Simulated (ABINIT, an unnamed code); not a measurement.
Two runs on H (Cmce).

```
H
1.0
     2.62348   -2.56690    0.00000
     2.62348    2.56690    0.00000
     0.00000    0.00000    4.14182
H
4
Direct
  0.95330 0.04670 0.06851
  0.45330 0.54670 0.43149
  0.54670 0.45330 0.56851
  0.04670 0.95330 0.93149
```

The cell and positions are those that the Materials Project relaxed with its own functionals (PBE, PBE+U or r2SCAN), kept fixed.

The first (ABINIT, G0W0 on PBEsol, norm-conserving files, 4×4×2 mesh, 38 bands, screening to 114.3 eV, Godby-Needs plasmon pole) moved the gap on the mesh from 9.15 eV to 14.90 eV.

Q: What gap does the second give (ABINIT, G0W0 on PBEsol, norm-conserving files, 4×4×2 mesh, 92 bands, screening to 176.9 eV, Godby-Needs plasmon pole)?

15.06 eV, that is +0.16 eV from the first. More bands and a higher cutoff deepen the correlation part, unequally for the two edges.

In the G0W0 run levels were corrected at 2 k points alone, so a gap called «on the mesh» is the least over those, and an edge elsewhere would be missed.

The 4×4×2 mesh is coarse for this cell, which bears on the long-range parts of exchange and screening.

Wall times in the study that this comes from, which may hold more runs than are used here (ABINIT, PBEsol, H, 4 atoms, cutoff 32 Ha), all on 1 thread of Intel Xeon Platinum 8375C at 2.90GHz (Ice Lake), shared host:

| run | k-mesh | bands | screening cutoff | frequencies | wall time |
| --- | --- | --- | --- | --- | --- |
| SCF | 6×6×6 | – | – | – | 19 s |
| states at fixed density | 4×4×2 | 100 | – | – | 75 s |
| screening | 4×4×2 | 38 | 4.2 Ha | plasmon pole | 10 s |
| G0W0 self-energy | 4×4×2 | 38 | 4.2 Ha | plasmon pole | 7.8 s |
| screening | 4×4×2 | 92 | 6.5 Ha | plasmon pole | 29 s |
| G0W0 self-energy | 4×4×2 | 92 | 6.5 Ha | plasmon pole | 39 s |

Each time is that of one step. Some steps read the files of earlier runs, which need not all be listed here.

[Paths, hosts, dates, memory and timing lines, banners, echoed tables and standing remarks are left out of the program output.]

[Logs are printed without paths, hosts, clocks, repeated set-up lines and the standing remarks that a program may print on its own settings, such as how far it seeks lower states.]

[Runs of the session that timed out or met a known fault of the program may be left out.]

[Hosts, paths, dates, database ids (printed as entryN), source tags and the programs' standing remarks are cut or masked in the printed files.]

[G0W0 gaps are taken among the corrected bands and points alone; a level outside them can change the order at an edge.]

[Where the unnamed code stands beside ABINIT at settings called matched, ABINIT's density can come from a denser mesh and the files from another edition; pairs whose starting gaps differed by over 0.03 eV were left out, so agreement reads better than it is.]
